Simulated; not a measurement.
# Gd (Gadolinium): which magnetic order is lowest

Does Gd (Gadolinium) prefer parallel or opposed moments?

Program: an electronic-structure code. Level of theory: LDA with U = 6 eV on Gd f; plane-wave spin-polarised DFT, collinear, default PAW files, self-consistent single point. Results are calculated unless marked as measured.

In doubt: warnings of the run leave room for a lower electronic state (step 3), so energies may not be the lowest and differences between runs may mislead.

**1. The structure**

Symmetry: P6_3/mmc, No. 194, hexagonal system. Conventional cell: a = 3.636 Å, b = 3.636 Å, c = 5.783 Å, α = 90.00°, β = 90.00°, γ = 120.00°. Nearest to Gd lie 12 Gd at 3.57 to 3.64 Å.

**2. Run 1 (ferro ++)**

The density is converged from the given moments; the state reached depends on that start.

All moments start parallel, the simplest order.

input.yaml reads:

```yaml
crystal:
  lattice:
    - [3.636, 0.0, 0.0]
    - [-1.818, 3.1488683682, 0.0]
    - [0.0, 0.0, 5.7826]
  atoms:
    - { symbol: Gd, position: [0.3333333333, 0.6666666667, 0.25], spin: 7.0 }
    - { symbol: Gd, position: [0.6666666667, 0.3333333333, 0.75], spin: 7.0 }
magnetization:
  spin_polarized: true
kpoints:
  mp_grid: { grid: [10, 10, 6] }
hamiltonian:
  xc: lda
  hubbard: { sites: [{ species: Gd, l: f, u_eff: 6.0 }] }
scf:
  occupations: { method: fermi_dirac, width: 0.1 }
checkpoint:
  write: ground.run
  compress: false
  write_wavefunctions: false
  write_every: 100000
```

Run with:

```
dft run input.yaml --threads 4 --pin off --max-ram 8192MiB --backend cpu --events-out ev --progress --plain --runs-dir out
```

Numbers of over 12 decimals in the logs are rounded to 6 here.

What it wrote:

```text
Gd: projections on atomic orbitals take those of the free atom [Kr 4d10] 4f7 5s2 5p6 5d1 6s2, of charge +0.00 (hamiltonian.pseudopotentials.projection_atoms); the dataset's partial waves leave at most 2.5e-4 of an orbital's norm unspanned inside its sphere
Engine: dft, aarch64-unknown-linux-gnu
Pseudopotentials: kind: paw
Pseudopotential: Gd, paw, valence charge 18, recommended cutoff 420 eV (normal), Gd.paw
Functional definition: SPW92
  exchange = slater_x
  correlation = pw_c
Crystal: 2 atoms, lattice volume = 66.207 Å³
Basis set: ecut = 420 eV, 1291 PW (Γ)
Bands: 30, of which v1, the nominal top of the filled ones, is band 18 counted from 1 (17 counted from 0)
Symmetry: 24 space group operations
Space group: P63/mmc (ITA 194), of the structure as read, at distance tolerance 4.0e-5 Å
Magnetic group: BNS 194.263 (UNI 1493), of the structure as read, at distance tolerance 4.0e-5 Å
k-points: 56 of 600
Non-local potential: Gd, projectors of the file, l = 0: 3, l = 1: 2, l = 2: 2, l = 3: 3
PAW form: soft (Blöchl's): semilocal exchange-correlation on the pseudo side does not see the compensation charge
PAW frozen core: Gd, regenerated for the run's functional, and the local potential with it (the file was generated under x = pbe(κ = 0.804, μ = 0.219515), c = pbe(β = 0.066725))
PAW one-centre angular grid: Gd, 590 points (default); XC on 64 Gauss nodes
Initial density: superposition of atomic densities (chi_scale 0.1, normalization cell)
Starting moments: Σ|m| = 14 μB on 2 of 2 sites
Initial wavefunctions: pseudopotential atomic-orbital guess
Functional: x = slater, c = lda
iter 1 solved again at ethr=2.98e-3 eV; its pass at ethr=3.10e-3 eV (dr2=1.07e0 eV) is discarded
SCF iter   1: F=—  HF=-18251.279967 eV  |F-HF|=—  |Δ(HF+E_count)|=         —  Δρ=5.04e-2 (↑1.28e-2 ↓5.04e-2)  dr2=1.07e0  dr2_m=5.69e-1  M=14.870 μB ∫|m|=14.870 μB  β_m=0.30  ethr=2.98e-3  ⟨swp⟩=1.0  Hψ=15677  notcnv=0
Mixer restart at iter 1: flushing history
preconditioner: auto → Kerker (q_TF=auto, 2.465 Å⁻¹)  [metal: Δε(μ)=0.024 eV  Ē_g=13.579 eV  σ=0.100 eV  W_gap=0.06  n_scr=22 (ndim 8)  ℏωp=25.8 eV  f_vac=0.000  D(μ)=4.12/eV (n_scr^D=36)]
spin=Collinear: Kerker preconditioning applied to the charge; magnetization (m = ρ↑ − ρ↓) channel mixes plain (no charge-response kernel on spin).
SCF iter   2: F=—  HF=-18252.020344 eV  |F-HF|=—  |Δ(HF+E_count)|=   7.40e-1  Δρ=4.20e-2 (↑1.23e-2 ↓4.20e-2)  dr2=7.17e-1  dr2_m=4.20e-1  M=15.041 μB ∫|m|=15.041 μB  β_m=0.39  ethr=2.97e-3  ⟨swp⟩=2.8  Hψ=4778  notcnv=0  defer=1
SCF iter   3: F=—  HF=-18253.406888 eV  |F-HF|=—  |Δ(HF+E_count)|=    1.39e0  Δρ=8.24e-3 (↑3.27e-3 ↓8.24e-3)  dr2=8.91e-2  dr2_m=7.11e-3  M=15.362 μB ∫|m|=15.362 μB  β_m=0.51  ethr=1.99e-3  ⟨swp⟩=3.0  Hψ=7097  notcnv=0
SCF iter   4: F=—  HF=-18253.354514 eV  |F-HF|=—  |Δ(HF+E_count)|=   5.24e-2  Δρ=3.83e-3 (↑2.08e-3 ↓3.83e-3)  dr2=6.11e-3  dr2_m=3.68e-3  M=15.418 μB ∫|m|=15.418 μB  β_m=0.76  ethr=2.47e-4  ⟨swp⟩=2.5  Hψ=7832  notcnv=0  defer=17
SCF iter   5: F=—  HF=-18253.385182 eV  |F-HF|=—  |Δ(HF+E_count)|=   3.07e-2  Δρ=3.19e-3 (↑9.10e-4 ↓3.19e-3)  dr2=9.82e-3  dr2_m=1.54e-3  M=15.402 μB ∫|m|=15.402 μB  β_m=0.69  ethr=1.70e-5  ⟨swp⟩=2.5  Hψ=6936  notcnv=0  defer=23
SCF iter   6: F=—  HF=-18253.387774 eV  |F-HF|=—  |Δ(HF+E_count)|=   2.59e-3  Δρ=1.89e-3 (↑4.93e-4 ↓1.89e-3)  dr2=2.81e-3  dr2_m=6.12e-4  M=15.414 μB ∫|m|=15.414 μB  β_m=0.85  ethr=1.70e-5  ⟨swp⟩=2.8  Hψ=6613  notcnv=0  defer=23
SCF iter   7: F=—  HF=-18253.390605 eV  |F-HF|=—  |Δ(HF+E_count)|=   2.83e-3  Δρ=4.18e-4 (↑1.16e-4 ↓4.18e-4)  dr2=1.42e-4  dr2_m=2.77e-5  M=15.427 μB ∫|m|=15.427 μB  β_m=0.92  ethr=7.81e-6  ⟨swp⟩=2.1  Hψ=6104  notcnv=0  defer=23
SCF iter   8: F=—  HF=-18253.390744 eV  |F-HF|=—  |Δ(HF+E_count)|=   1.40e-4  Δρ=8.88e-5 (↑2.26e-5 ↓8.88e-5)  dr2=5.34e-6  dr2_m=1.29e-6  M=15.430 μB ∫|m|=15.430 μB  β_m=0.96  ethr=3.94e-7  ⟨swp⟩=2.1  Hψ=5262  notcnv=0  defer=23
SCF iter   9: F=—  HF=-18253.390752 eV  |F-HF|=—  |Δ(HF+E_count)|=   7.70e-6  Δρ=6.70e-6 (↑1.73e-6 ↓6.70e-6)  dr2=2.67e-8  dr2_m=8.56e-9  M=15.431 μB ∫|m|=15.431 μB  β_m=0.98  ethr=1.48e-8  ⟨swp⟩=2.0  Hψ=5366  notcnv=0  defer=23
SCF iter  10: F=-18253.390752 eV  HF=-18253.390752 eV  |F-HF|=1.31e-10  |Δ(HF+E_count)|=   4.21e-8  Δρ=3.53e-7 (↑3.53e-7 ↓3.40e-7)  dr2=2.88e-10  dr2_m=1.99e-11  M=15.431 μB ∫|m|=15.431 μB  ethr=7.42e-11  ⟨swp⟩=1.7  Hψ=9613  notcnv=0
SCF 1 converged in 10 iterations: F = -18253.390752 eV  dr2 = 2.88e-10
  greatest PAW one-centre occupation: 0.998 electrons in one spin orbital (limit 2), on the Gd atom at site 1 (counted from 0), in its partial waves of l = 0
SCF converged after 10 iterations
Magnetization: 15.4311 μB (25.7155 up, 10.2845 down)
Absolute magnetization: 15.4311 μB (∫|ρ↑−ρ↓|, with the PAW one-centre terms)
Spin contamination: 0.0092 ħ² per cell (⟨S²⟩ above its minimum at these occupations)
Per-site moments (μB) at R_I (Å): [(7.443000, 1.473869), (7.443000, 1.473869)]
Free energy (F): -18253.390752 eV
Harris-Foulkes:  -18253.390752 eV  (|F-HF|=1.31e-10)
Internal energy: -18253.317806 eV  (E = F + TS)
E sigma→0 (E₀):  -18253.354279 eV
Entropy (-TS):   -0.072946 eV (-36.473 meV/atom)
Fermi energy:    12.015979 eV
--- Per-component energies (eV) ---
  E_band       = -126.151289
  E_kinetic    = 808.947450
  E_local      = -4245.691643  (includes V_loc(G=0)·N_el)
  E_nonlocal   = 585.145744
  E_hartree    = 1743.285778
  E_xc         = -462.925592
  E_vxc        = -505.281852  (∫ρ·V_xc dr)
  E_hubbard    = 0.054401  (on-site DFT+U / exact-exchange correction)
  E_vhub       = -41.904583  (the Hubbard potential's part of the band-sum identity)
  E_paw        = -12488.562721  (= ΣΔE_a)
  E_vpaw       = -213.938611  (= ΣTr[D̂ρ^β])
  E_aug_tail   = 0.000000  (compensation charges beyond the density's cutoff)
  E_ewald      = -4196.129290
  E_core_change = 2.558066  (= ΣΔE_core)
  E_smearing   = -0.072946  (= −TS)
  E_closure    = -0.000000  (closes the sum)
  Σ components = -18253.390752   (vs F -18253.390752, Δ=0.00e0)
Occupation matrices written to <dir>
```

It took 5.2 s on 4 threads of Arm Neoverse V2, shared host; peak memory 0.51 GiB.

Site moment by atom:

```
atom  site moment (μB)
 Gd1              7.44
 Gd2              7.44
```

The run ends ferromagnetic, with moments up to 7.44 μB.

**3. Run 2 (antiferro +−)**

Now an order with opposed moments, at the same cutoff and smearing.

input.yaml, the sections that differ from step 2:

```yaml
crystal:
  lattice:
    - [3.636, 0.0, 0.0]
    - [-1.818, 3.1488683682, 0.0]
    - [0.0, 0.0, 5.7826]
  atoms:
    - { symbol: Gd, position: [0.3333333333, 0.6666666667, 0.25], spin: 7.0 }
    - { symbol: Gd, position: [0.6666666667, 0.3333333333, 0.75], spin: -7.0 }
output:
  write_density: true
  write_potential: true
  elf: true
  volumetric_format: npy
# magnetization, kpoints, hamiltonian, scf, checkpoint: as in step 2
```

What it wrote:

```text
[...]
Crystal: 2 atoms, lattice volume = 66.207 Å³
Basis set: ecut = 420 eV, 1291 PW (Γ)
Bands: 30, of which v1, the nominal top of the filled ones, is band 18 counted from 1 (17 counted from 0)
Symmetry: 12 space group operations
[...]
k-points: 56 of 600 (time reversal used)
[...]
Starting moments: Σ|m| = 14 μB on 2 of 2 sites
Starting magnetic order: antiferromagnet; an inversion exchanges its spin sublattices: spin-degenerate at every k-point
[...]
SCF iter  10: F=-18253.339743 eV  HF=-18253.339743 eV  |F-HF|=1.73e-9  |Δ(HF+E_count)|=   1.34e-9  Δρ=6.27e-7 (↑6.27e-7 ↓5.59e-7)  dr2=9.85e-10  dr2_m=5.07e-11  M=-0.000 μB ∫|m|=14.994 μB  ethr=9.06e-12  ⟨swp⟩=6.8  Hψ=14115  notcnv=0
SCF 1 converged in 10 iterations: F = -18253.339743 eV  dr2 = 9.85e-10
[...]
SCF converged after 10 iterations
Magnetization: -0.0000 μB (18.0000 up, 18.0000 down)
Absolute magnetization: 14.9942 μB (∫|ρ↑−ρ↓|, with the PAW one-centre terms)
[...]
Per-site moments (μB) at R_I (Å): [(7.340411, 1.473869), (-7.340414, 1.473869)]
Free energy (F): -18253.339743 eV
[...]
Internal energy: -18253.240042 eV  (E = F + TS)
E sigma→0 (E₀):  -18253.289893 eV
Entropy (-TS):   -0.099701 eV (-49.850 meV/atom)
Fermi energy:    11.975377 eV
[...]
--- Band table (eV; the first three rows and the last of 112) ---
  k-point 0 ↑: bands = [... 14 lower, 3.8873, 7.2907, 9.9171, 13.3567, 13.3567, 13.5006, 13.8612, 14.4997, ... 8 higher]
  k-point 1 ↑: bands = [... 14 lower, 3.8873, 7.4878, 9.8533, 13.1561, 13.3041, 13.3041, 13.7447, 14.2497, ... 8 higher]
  k-point 2 ↑: bands = [... 14 lower, 3.8873, 8.0252, 9.5454, 12.6894, 13.2338, 13.2338, 13.4062, 13.9831, ... 8 higher]
  k-point 55 ↓: bands = [... 14 lower, 3.8540, 11.1444, 11.1672, 11.7774, 11.9707, 12.3029, 13.0486, 14.3325, ... 8 higher]
Occupation matrices written to <dir>
```

Run time: 8.8 s. Hardware: 4 threads; peak memory 0.58 GiB.

Site moment by atom:

```
atom  site moment (μB)
 Gd1              7.34
 Gd2             -7.34
```

The run ends antiferromagnetic, with moments up to 7.34 μB, 25.5 meV an atom above the first run in free energy.

Spin density in the ac plane at fractional y = 0.333, with atoms of Gd within 0.2 Å of it.

Values in e/Å³, 22 rows by 14 columns, each cell a mean:
```
  0   0   0   0   0   0   0   0   0   0   0   0   0   0
  0   0   0   0   0   0   0   0   0   0   0   0   0   0
  0   0   0   0   0   0   0   0  -1  -1  -1   0   0   0
  0   0   0   0   0   0   0  -1  -4  -6  -5  -2   0   0
  0   0   0   0   0   0   0  -2  -8 -12 -10  -4  -1   0
  0   0   0   0   0   0   0  -3  -9 -13 -11  -4  -1   0
  0   0   0   0   0   0   0  -1  -5  -7  -6  -2  -1   0
  0   0   0   0   0   0   0   0  -1  -2  -2  -1   0   0
  0   0   0   0   0   0   0   0   0   0   0   0   0   0
  0   0   0   0   0   0   0   0   0   0   0   0   0   0
  0   0   0   0   0   0   0   0   0   0   0   0   0   0
  0   0   0   0   0   0   0   0   0   0   0   0   0   0
  0   0   0   0   0   0   0   0   0   0   0   0   0   0
  0   0   0   0   0   0   0   0   0   0   0   0   0   0
  0   0   0   0   0   0   0   0   0   0   0   0   0   0
  0   0   0   0   0   0   0   0   0   0   0   0   0   0
  0   0   0   0   0   0   0   0   0   0   0   0   0   0
  0   0   0   0   0   0   0   0   0   0   0   0   0   0
  0   0   0   0   0   0   0   0   0   0   0   0   0   0
  0   0   0   0   0   0   0   0   0   0   0   0   0   0
  0   0   0   0   0   0   0   0   0   0   0   0   0   0
  0   0   0   0   0   0   0   0   0   0   0   0   0   0
```
Columns run along a (3.6 Å), rows up along c (5.8 Å). Atoms in or near the plane, at fractional coordinates: Gd at (0.67, 0.75).

Valence density in the ac plane at fractional y = 0.333, with atoms of Gd within 0.2 Å of it. It is the smooth field of the valence electrons, not physical close to the nuclei.

Ten steps, logarithmic in the rise over the least value, from '_' (0 e/Å³) to '@' (13 e/Å³), each cell a mean:
```
______________....::::..____
____________..--======--::..
__________..--==******++--::
..________::==**%%@@%%##++--
..______..--++##@@@@@@%%**==
..______..--++%%@@@@@@%%**==
..________::++##%%@@@@##++--
__________..--++######**==::
____________::--==++++==::..
______________..::::::....__
____________________________
____________________________
____________________________
..........__________________
..::::::::..________________
::::----::..______________..
::::----::..______________..
..::::::::..________________
..........__________________
____________________________
____________________________
____________________________
```
Columns run along a (3.6 Å), rows up along c (5.8 Å). Atoms in or near the plane, at fractional coordinates: Gd at (0.67, 0.75).

ELF in the ac plane at fractional y = 0.333, with atoms of Gd within 0.2 Å of it. It is the smooth field of the valence electrons, not physical close to the nuclei.

Ten even steps from '_' (0.14) to '@' (0.82), each cell a mean:
```
..::----::______......______
__::--::..____--++****==..__
__..::..____--##@@@@@@%%++..
____..____::**@@@@@@@@@@%%==
__________--%%@@##--++@@@@++
__________--%%@@##::++@@@@++
____..____::##@@@@%%@@@@%%==
____::..____==##@@@@@@%%**::
__..--::____..==**####++::__
..::----..______..::::..____
..::::::::..______________..
..______......::::::::::....
____________..--==++++==::__
____________..--++****==..__
__..::::..____::++****--..__
..::----::____..==**++--____
..--==--::____..==**++::____
__::::::..____::++****--____
____....______::++****--..__
____________..--++++++==::__
__________....::------::::..
..::::::......____________..
```
Columns run along a (3.6 Å), rows up along c (5.8 Å). Atoms in or near the plane, at fractional coordinates: Gd at (0.67, 0.75).

(Part 1 of 2 ends here.)

[Logs and program files are shortened in this print: banners, set-up blocks, solver, clock and traceback lines can be left out without a mark of their own.]

[Logs are printed without paths, hosts, clocks, repeated set-up lines and the standing remarks that a program may print on its own settings, such as how far it seeks lower states.]

[Hosts, paths, dates, database ids (printed as entryN), source tags and the programs' standing remarks are cut or masked in the printed files.]

[Where a cell is said to come from a database of computed structures, the database is the Materials Project.]
